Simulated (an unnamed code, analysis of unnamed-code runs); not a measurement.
# Na_Zn (0) in a 64-atom cell of ZnS (F-43m)

One charge state (0) of a substitutional impurity in ZnS (F-43m), run in a cell of 64 host atoms with 1 Zn taken out and 1 Na put in.

Method: plane-wave PAW DFT, PBE; relaxation and single points of a defect supercell, in the unnamed code.

**1. Set-up**

The cell holds 64 atoms: 31 Zn, 32 S and 1 Na. Cell: a = 10.887 Å, b = 10.887 Å, c = 10.887 Å, α = 90.0°, β = 90.0°, γ = 90.0°. It derives from ZnS (space group F-43m). Nearest the centre at fractional (0.500, 0.500, 0.500): Na57 at 0.00 Å, S31 at 2.36 Å, S53 at 2.36 Å, S8 at 2.36 Å, S46 at 2.36 Å, Zn50 at 3.85 Å, Zn28 at 3.85 Å, Zn12 at 3.85 Å.

As a file:

```xyz
64
Lattice="10.8871 0.0000 0.0000 0.0000 0.0000 -10.8871 0.0000 10.8871 0.0000" Properties=species:S:1:pos:R:3 pbc="T T T"
Zn    0.0000    0.0000    0.0000
Zn    0.0000    2.7218   -2.7218
Zn    2.7218    2.7218    0.0000
Zn    2.7218    0.0000   -2.7218
S     1.3609    4.0826   -1.3609
S     1.3609    1.3609   -4.0826
S     4.0826    1.3609   -1.3609
S     4.0826    4.0826   -4.0826
Zn    0.0000    5.4435    0.0000
Zn    0.0000    8.1653   -2.7218
Zn    2.7218    8.1653    0.0000
Zn    2.7218    5.4435   -2.7218
S     1.3609    9.5262   -1.3609
S     1.3609    6.8044   -4.0826
S     4.0826    6.8044   -1.3609
S     4.0826    9.5262   -4.0826
Zn    0.0000    0.0000   -5.4435
Zn    0.0000    2.7218   -8.1653
Zn    2.7218    2.7218   -5.4435
Zn    2.7218    0.0000   -8.1653
S     1.3609    4.0826   -6.8044
S     1.3609    1.3609   -9.5262
S     4.0826    1.3609   -6.8044
S     4.0826    4.0826   -9.5262
Zn    0.0000    5.4435   -5.4435
Zn    0.0000    8.1653   -8.1653
Zn    2.7218    8.1653   -5.4435
Zn    2.7218    5.4435   -8.1653
S     1.3609    9.5262   -6.8044
S     1.3609    6.8044   -9.5262
S     4.0826    6.8044   -6.8044
S     4.0826    9.5262   -9.5262
Zn    5.4435    0.0000    0.0000
Zn    5.4435    2.7218   -2.7218
Zn    8.1653    2.7218    0.0000
Zn    8.1653    0.0000   -2.7218
S     6.8044    4.0826   -1.3609
S     6.8044    1.3609   -4.0826
S     9.5262    1.3609   -1.3609
S     9.5262    4.0826   -4.0826
Zn    5.4435    5.4435    0.0000
Zn    5.4435    8.1653   -2.7218
Zn    8.1653    8.1653    0.0000
Zn    8.1653    5.4435   -2.7218
S     6.8044    9.5262   -1.3609
S     6.8044    6.8044   -4.0826
S     9.5262    6.8044   -1.3609
S     9.5262    9.5262   -4.0826
Zn    5.4435    0.0000   -5.4435
Zn    5.4435    2.7218   -8.1653
Zn    8.1653    2.7218   -5.4435
Zn    8.1653    0.0000   -8.1653
S     6.8044    4.0826   -6.8044
S     6.8044    1.3609   -9.5262
S     9.5262    1.3609   -6.8044
S     9.5262    4.0826   -9.5262
Na    5.4435    5.4435   -5.4435
Zn    5.4435    8.1653   -8.1653
Zn    8.1653    8.1653   -5.4435
Zn    8.1653    5.4435   -8.1653
S     6.8044    9.5262   -6.8044
S     6.8044    6.8044   -9.5262
S     9.5262    6.8044   -6.8044
S     9.5262    9.5262   -9.5262
```

Screening for the image-charge correction: ε∞ = 5.95, ε0 = 9.38, from a response run on this crystal (DFPT, PBE) at that run's own cell.

The cell's shortest repeat is 10.9 Å.

The run is spin-polarised, with the moment locked to 1 μB.

**2. Relaxation, PBE**

Each atom starts 0.05 Å or so off its site in a random direction: a symmetric start keeps its symmetry, and would miss off-centre moves and Jahn–Teller distortions. Forces are taken at the zone centre alone. The electron count is odd, so at least one spin is unpaired; this run locks the moment at 1 μB.

Contents of q0_M1.relax_smeared/input.yaml:

```yaml
crystal:
  lattice:
    - [5.44352642, 0.0, 0.0]
    - [0.0, 0.0, -5.44352642]
    - [0.0, 5.44352642, 0.0]
  atoms:
    - { symbol: Zn, position: [0.0, 0.0, 0.0] }
    - { symbol: Zn, position: [0.0, 0.5, 0.5] }
    - { symbol: Zn, position: [0.5, 0.0, 0.5] }
    - { symbol: Zn, position: [0.5, 0.5, 0.0] }
    - { symbol: S, position: [0.25, 0.25, 0.75] }
    - { symbol: S, position: [0.25, 0.75, 0.25] }
    - { symbol: S, position: [0.75, 0.25, 0.25] }
    - { symbol: S, position: [0.75, 0.75, 0.75] }
  supercell: [2, 2, 2]
  defects: [{ substitution: { at: 56, symbol: Na } }]
basis:
  ecutwfc: 420
  xc_grid: 2
hamiltonian:
  xc: pbe
kpoints:
  mp_grid: { grid: [1, 1, 1] }
magnetization:
  spin_polarized: true
  initial_magnetization: 1
  spin_locking: { lock_magnetization: hard }
scf:
  occupations: { method: fermi_dirac, width: 0.01 }
  max_iter: 100
output:
  forces: true
  charged_corrections: { epsilon: 5.95, static_epsilon: 9.38 }
relax:
  f_tol: 0.01
  max_steps: 80
  random_displacement: { amplitude: 0.05, seed: 1721 }
checkpoint:
  write: "../q0_M1.relax_smeared.run"
  compress: false
  write_wavefunctions: true
  write_every: 100000
```

Started as:

```bash
> dft run input.yaml --threads 4 --pin off --max-ram 14131MiB --backend cpu --events-out ev --progress --plain --runs-dir out
```

Numbers of over 12 decimals in the logs are rounded to 6 here.

What it wrote:

```text
[... repeated set-up lines and file paths are left out, and long positions are rounded to six places ...]
Engine: dft, aarch64-unknown-linux-gnu
Pseudopotentials: kind: paw
Pseudopotential: Zn, paw, valence charge 12, recommended cutoff 420 eV (normal), Zn.paw
Pseudopotential: S, paw, valence charge 6, recommended cutoff 420 eV (normal), S.paw
Pseudopotential: Na, paw, valence charge 9, recommended cutoff 420 eV (normal), Na.paw
Functional definition: PBE
  parameter kappa = 0.804
  parameter beta = 0.066725
  exchange = pbe_x(kappa = kappa, mu = beta*pi^2/3)
  correlation = pbe_c(beta = beta)
Crystal: 64 atoms, lattice volume = 1290.420 Å³
Basis set: ecut = 420 eV, 25269 PW (Γ), exchange–correlation on 150×150×150 points (8 copies of the dense FFT grid, shifted against one another)
Bands: 351, of which v1, the nominal top of the filled ones, is band 287 counted from 1 (286 counted from 0)
Symmetry: 1 space group operations
k-points: 1
Non-local potential: Zn, projectors of the file, l = 0: 2, l = 1: 2, l = 2: 3, l = 3: 1
Non-local potential: S, projectors of the file, l = 0: 2, l = 1: 2, l = 2: 2
Non-local potential: Na, projectors of the file, l = 0: 3, l = 1: 2, l = 2: 1
PAW form: soft (Blöchl's): semilocal exchange-correlation on the pseudo side does not see the compensation charge
PAW one-centre angular grid: Zn, 590 points (default); XC on 64 Gauss nodes
PAW one-centre angular grid: S, 110 points (default); XC on 64 Gauss nodes
PAW one-centre angular grid: Na, 110 points (default); XC on 64 Gauss nodes
Initial density: superposition of atomic densities (chi_scale 0.1, normalization cell, long waves kept (reshape's long-wave potential 0.07 eV rms))
Starting moments: Σ|m| = 1 μB on 64 of 64 sites
Initial wavefunctions: pseudopotential atomic-orbital guess
Functional: x = pbe(κ = 0.804, μ = 0.219515), c = pbe(β = 0.066725)
SCF iter   1: F=—  HF=-133295.789876 eV  |F-HF|=—  |Δ(HF+E_count)|=         —  Δρ=2.08e-2 (↑2.00e-2 ↓2.08e-2)  dr2=1.90e1  dr2_m=8.83e-3  M=1.000 μB ∫|m|=1.009 μB  β_m=0.30  ethr=3.10e-3  ⟨swp⟩=6.0  Hψ=3000  notcnv=0  defer=36
preconditioner: auto → Resta (q_TF=auto, 2.383 Å⁻¹)  ε∞=6.0  [insulator: Δε(μ)=2.276 eV  Ē_g=10.993 eV  σ=0.010 eV  W_gap=0.54  n_scr=304 (ndim 8)  ℏωp=24.6 eV  f_vac=0.000  D(μ)=63.81/eV (n_scr^D=586)  ε∞_Penn≈6.0]
spin=Collinear: Resta preconditioning applied to the charge; magnetization (m = ρ↑ − ρ↓) channel mixes plain (no charge-response kernel on spin).
SCF iter   2: F=—  HF=-133292.860077 eV  |F-HF|=—  |Δ(HF+E_count)|=    2.93e0  Δρ=1.28e-2 (↑1.25e-2 ↓1.28e-2)  dr2=8.69e0  dr2_m=3.89e-3  M=1.000 μB ∫|m|=1.021 μB  β_m=0.53  ethr=3.10e-3  ⟨swp⟩=2.0  Hψ=814  notcnv=0  defer=62
SCF iter   3: F=—  HF=-133291.033220 eV  |F-HF|=—  |Δ(HF+E_count)|=    1.83e0  Δρ=5.61e-3 (↑5.38e-3 ↓5.61e-3)  dr2=1.19e0  dr2_m=1.69e-3  M=1.000 μB ∫|m|=1.058 μB  β_m=0.50  ethr=1.52e-3  ⟨swp⟩=2.0  Hψ=1180  notcnv=0  defer=110
SCF iter   4: F=—  HF=-133290.731442 eV  |F-HF|=—  |Δ(HF+E_count)|=   3.02e-1  Δρ=1.86e-3 (↑1.72e-3 ↓1.86e-3)  dr2=1.73e-1  dr2_m=1.11e-3  M=1.000 μB ∫|m|=1.075 μB  β_m=0.73  ethr=2.07e-4  ⟨swp⟩=2.0  Hψ=1326  notcnv=0  defer=112
SCF iter   5: F=—  HF=-133290.783414 eV  |F-HF|=—  |Δ(HF+E_count)|=   5.20e-2  Δρ=6.45e-4 (↑5.82e-4 ↓6.45e-4)  dr2=2.03e-2  dr2_m=7.01e-5  M=1.000 μB ∫|m|=1.079 μB  β_m=0.81  ethr=3.01e-5  ⟨swp⟩=2.0  Hψ=1180  notcnv=0  defer=112
SCF iter   6: F=—  HF=-133290.791624 eV  |F-HF|=—  |Δ(HF+E_count)|=   8.21e-3  Δρ=2.28e-4 (↑1.92e-4 ↓2.28e-4)  dr2=2.72e-3  dr2_m=2.77e-5  M=1.000 μB ∫|m|=1.081 μB  β_m=0.83  ethr=3.54e-6  ⟨swp⟩=2.0  Hψ=1180  notcnv=0  defer=112
SCF iter   7: F=—  HF=-133290.794259 eV  |F-HF|=—  |Δ(HF+E_count)|=   2.63e-3  Δρ=1.17e-4 (↑1.12e-4 ↓1.17e-4)  dr2=5.74e-4  dr2_m=1.70e-6  M=1.000 μB ∫|m|=1.080 μB  β_m=0.88  ethr=4.74e-7  ⟨swp⟩=2.0  Hψ=1178  notcnv=0  defer=112
SCF iter   8: F=—  HF=-133290.793791 eV  |F-HF|=—  |Δ(HF+E_count)|=   4.68e-4  Δρ=1.06e-4 (↑1.03e-4 ↓1.06e-4)  dr2=3.53e-4  dr2_m=2.60e-7  M=1.000 μB ∫|m|=1.080 μB  β_m=0.69  ethr=1.00e-7  ⟨swp⟩=2.0  Hψ=1172  notcnv=0  defer=112
SCF iter   9: F=—  HF=-133290.793666 eV  |F-HF|=—  |Δ(HF+E_count)|=   1.25e-4  Δρ=1.30e-5 (↑1.16e-5 ↓1.30e-5)  dr2=8.02e-6  dr2_m=8.49e-8  M=1.000 μB ∫|m|=1.080 μB  β_m=0.74  ethr=6.16e-8  ⟨swp⟩=2.0  Hψ=1092  notcnv=0  defer=112
SCF iter  10: F=—  HF=-133290.793677 eV  |F-HF|=—  |Δ(HF+E_count)|=   1.16e-5  Δρ=7.55e-6 (↑6.88e-6 ↓7.55e-6)  dr2=2.35e-6  dr2_m=2.78e-8  M=1.000 μB ∫|m|=1.080 μB  β_m=0.87  ethr=4.36e-10  ⟨swp⟩=4.0  Hψ=2223  notcnv=0
SCF iter  11: F=-133290.793681 eV  HF=-133290.793681 eV  |F-HF|=3.58e-8  |Δ(HF+E_count)|=   3.08e-6  Δρ=2.95e-6 (↑2.13e-6 ↓2.95e-6)  dr2=4.17e-7  dr2_m=9.74e-9  M=1.000 μB ∫|m|=1.080 μB  ethr=4.10e-10  ⟨swp⟩=3.0  Hψ=1858  notcnv=0
SCF 1 converged in 11 iterations: F = -133290.793681 eV  dr2 = 4.17e-7
  greatest PAW one-centre occupation: 1.000 electrons in one spin orbital (limit 2), on the Na atom at site 56 (counted from 0), in its partial waves of l = 0
relax step   1: F+E_penalty+E_count = -133290.79368058 eV  Δ(F+E_penalty+E_count) = +0.000e0 eV  max|allowed force component| = 1.563e0 eV/Å  Δτ_max = 0.0000 Å  (11 SCF iters, dr2 threshold 2.50e-6 eV, accepted)
[... the SCF cycles and remarks between the steps are left out from here to the last step ...]
relax step   2: F+E_penalty+E_count = -133291.86203430 eV  Δ(F+E_penalty+E_count) = -1.068e0 eV  max|allowed force component| = 7.555e-1 eV/Å  Δτ_max = 0.1468 Å  (5 SCF iters, dr2 threshold 1.00e-4 eV, accepted)
relax step   3: F+E_penalty+E_count = -133292.21164570 eV  Δ(F+E_penalty+E_count) = -3.496e-1 eV  max|allowed force component| = 4.773e-2 eV/Å  Δτ_max = 0.1059 Å  (6 SCF iters, dr2 threshold 3.57e-5 eV, accepted)
relax step   4: F+E_penalty+E_count = -133292.21457611 eV  Δ(F+E_penalty+E_count) = -2.930e-3 eV  max|allowed force component| = 4.256e-3 eV/Å  Δτ_max = 0.0157 Å  (7 SCF iters, dr2 threshold 1.42e-7 eV, accepted)
iter 1 solved again at ethr=5.07e-12 eV; its pass at ethr=3.10e-3 eV (dr2=2.91e-8 eV) is discarded
SCF iter   1: F=—  HF=-133292.214576 eV  |F-HF|=—  |Δ(HF+E_count)|=         —  Δρ=7.91e-7 (↑7.56e-7 ↓7.91e-7)  dr2=2.92e-8  dr2_m=1.75e-10  M=1.000 μB ∫|m|=1.076 μB  β_m=0.30  ethr=5.07e-12  ⟨swp⟩=1.0  Hψ=1950  notcnv=0  defer=112
SCF iter   2: F=-133292.214576 eV  HF=-133292.214576 eV  |F-HF|=5.79e-9  |Δ(HF+E_count)|=   3.32e-9  Δρ=3.95e-7 (↑3.73e-7 ↓3.95e-7)  dr2=1.23e-8  dr2_m=8.96e-11  M=1.000 μB ∫|m|=1.076 μB  ethr=5.07e-12  ⟨swp⟩=3.0  Hψ=1770  notcnv=0
SCF 5 converged in 2 iterations: F = -133292.214576 eV  dr2 = 1.23e-8
relax step   5: F+E_penalty+E_count = -133292.21457613 eV  Δ(F+E_penalty+E_count) = -1.793e-8 eV  max|allowed force component| = 4.257e-3 eV/Å  Δτ_max = 0.0000 Å  (2 SCF iters, accepted)
NSCF: frozen V_eff on 1 k-points
the band table was solved once a step of the walk had ended and its energy, with any forces and stress, was formed, with the checks that follow a solve (2669 applications of the Hamiltonian). They found nothing against the state; [...]
SCF converged after 2 iterations
Magnetization: 1.0000 μB (287.0000 up, 286.0000 down)
Absolute magnetization: 1.0807 μB (∫|ρ↑−ρ↓|, with the PAW one-centre terms)
Spin contamination: 0.0002 ħ² per cell (⟨S²⟩ above its minimum at these occupations)
Per-site moments (μB) at R_I (Å): [(0.00283867, 0.971350), (0.00304763, 0.970503), (0.00304792, 0.970533), [... 61 left out ...]
Free energy (F): -133292.214576 eV
Harris-Foulkes:  -133292.214576 eV  (|F-HF|=5.79e-9)
Internal energy: -133292.195481 eV  (E = F + TS)
E sigma→0 (E₀):  -133292.205029 eV
Entropy (-TS):   -0.019095 eV (-0.298 meV/atom)
Fermi energy:    5.521189 (↑ 6.513108, ↓ 5.521189) eV
--- Per-component energies (eV) ---
  E_band       = -178.059190
  E_kinetic    = 7612.525828
  E_local      = -65409.161105  (includes V_loc(G=0)·N_el)
  E_nonlocal   = 20070.647660
  E_hartree    = 27265.442584
  E_xc         = -7398.099775
  E_vxc        = -4457.652994  (∫ρ·V_xc dr)
  E_paw        = -76152.394809  (= ΣΔE_a)
  E_vpaw       = -12525.291342  (= ΣTr[D̂ρ^β])
  E_aug_tail   = -0.010871  (compensation charges beyond the density's cutoff)
  E_ewald      = -39281.144994
  E_smearing   = -0.019095  (= −TS)
  E_closure    = -0.000000  (closes the sum)
  Σ components = -133292.214576   (vs F -133292.214576, Δ=0.00e0)
--- Forces (eV/Å), atoms counted from 1 ---
  atom   1  Zn    -0.00040966     0.00021441     0.00019073
  atom   2  Zn     0.00027479     0.00055458    -0.00059192
  [... 5 atoms left out ...]
  atom   8  S     -0.00231660    -0.00265121     0.00272366
  [... 3 atoms left out ...]
  atom  12  Zn     0.00213696     0.00045658    -0.00179712
  [... 6 atoms left out ...]
  atom  19  Zn     0.00162875     0.00122572     0.00047172
  [... 11 atoms left out ...]
  atom  31  S     -0.00297858     0.00334501    -0.00298427
  [... 2 atoms left out ...]
  atom  34  Zn     0.00085318     0.00154739    -0.00125918
  [... 7 atoms left out ...]
  atom  42  Zn    -0.00031828    -0.00190614    -0.00085218
  [... 1 atom left out ...]
  atom  44  Zn    -0.00135878    -0.00013473    -0.00127321
  [... 1 atom left out ...]
  atom  46  S      0.00308071     0.00273088     0.00244065
  [... 6 atoms left out ...]
  atom  53  S      0.00342479    -0.00343321    -0.00425656
  [... 3 atoms left out ...]
  atom  57  Na    -0.00063604    -0.00016588    -0.00009892
  [... 7 atoms left out ...]
  max |Σ_I F_I| component: 6.37e-6 eV/Å
--- Band table (eV) ---
  k-point 0 ↑: bands = ["-44.3376", "-16.2811", "-16.2811", "-16.2810", [... 343 left out ...] "12.1709", "12.3330", "12.3332", "12.3334"]
  k-point 0 ↓: bands = ["-44.3365", "-16.2798", "-16.2797", "-16.2797", [... 343 left out ...] "12.1808", "12.3401", "12.3404", "12.3406"]
--- Relaxed structure (5 steps of the walk, 5 accepted, 0 SCFs on fresh bases) ---
  F+E_penalty+E_count = -133292.21457613 eV   max|allowed force component| = 4.257e-3 eV/Å
  atoms:
    - { symbol: Zn, position: [0.000112, 9.305434662124547e-5, -0.000125] }
    - { symbol: Zn, position: [-0.000218, 0.250124, 0.249949] }
    [... 5 atoms left out ...]
    - { symbol: S, position: [0.362998, 0.363020, 0.362821] }
    [... 3 atoms left out ...]
    - { symbol: Zn, position: [0.248183, 0.248210, 0.498014] }
    [... 6 atoms left out ...]
    - { symbol: Zn, position: [0.248226, 0.498267, 0.248031] }
    [... 11 atoms left out ...]
    - { symbol: S, position: [0.363062, 0.637095, 0.636897] }
    [... 2 atoms left out ...]
    - { symbol: Zn, position: [0.498191, 0.248218, 0.248011] }
    [... 7 atoms left out ...]
    - { symbol: Zn, position: [0.501958, 0.248225, 0.751791] }
    [... 1 atom left out ...]
    - { symbol: Zn, position: [0.751944, 0.248208, 0.501749] }
    [... 1 atom left out ...]
    - { symbol: S, position: [0.637185, 0.363001, 0.636994] }
    [... 6 atoms left out ...]
    - { symbol: S, position: [0.637064, 0.637050, 0.362894] }
    [... 3 atoms left out ...]
    - { symbol: Na, position: [0.500090, 0.499953, 0.499936] }
    [... 7 atoms left out ...]
```

Wall time 89 s (4 threads of Arm Neoverse V2, shared host); peak memory 2.7 GiB.

Step by step:

```csv
step,energy less that of the first step (eV),largest force component (eV/Å)
1,0.0000,1.5626
2,-1.0684,0.7555
3,-1.4180,0.0477
4,-1.4209,0.0043
5,-1.4209,0.0043
```

The atoms that moved most (Å, from the sites as typed, ahead of the random displacement):

| atom | dx | dy | dz | length |
| --- | --- | --- | --- | --- |
| S46 | 0.132 | 0.132 | 0.132 | 0.228 |
| S8 | -0.132 | -0.131 | 0.131 | 0.228 |
| S31 | -0.131 | 0.131 | -0.131 | 0.227 |
| S53 | 0.130 | -0.131 | -0.130 | 0.226 |
| S5 | -0.024 | -0.010 | 0.025 | 0.036 |
| S7 | -0.010 | -0.025 | 0.024 | 0.036 |
| S45 | 0.010 | 0.024 | 0.024 | 0.036 |
| S48 | 0.024 | 0.024 | 0.010 | 0.036 |

The largest force component ends at 0.0043 eV/Å, within the tolerance of 0.01 eV/Å. The energy fell by 1.42 eV, counted from the randomly displaced start.

Neighbours of Na57 at the end:

```csv
atom,distance (Å)
S46,2.584
S53,2.584
S31,2.584
S8,2.584
Zn42,3.877
Zn44,3.877
Zn12,3.877
Zn34,3.877
Zn27,3.878
Zn59,3.878
Zn51,3.878
Zn19,3.878
Zn58,3.878
Zn60,3.878
Zn28,3.879
Zn50,3.879
```

(Continued in part 2 of 2.)

[Logs are printed without paths, hosts, clocks, repeated set-up lines and the standing remarks that a program may print on its own settings, such as how far it seeks lower states.]

[Hosts, paths, dates, database ids (printed as entryN), source tags and the programs' standing remarks are cut or masked in the printed files.]

[A defect's name tells the site on which it was built; relaxed atoms can leave that site.]

[For some hosts the program warned that the k-mesh of the response run may be too coarse for force constants and the static dielectric constant; such warnings are not shown here.]
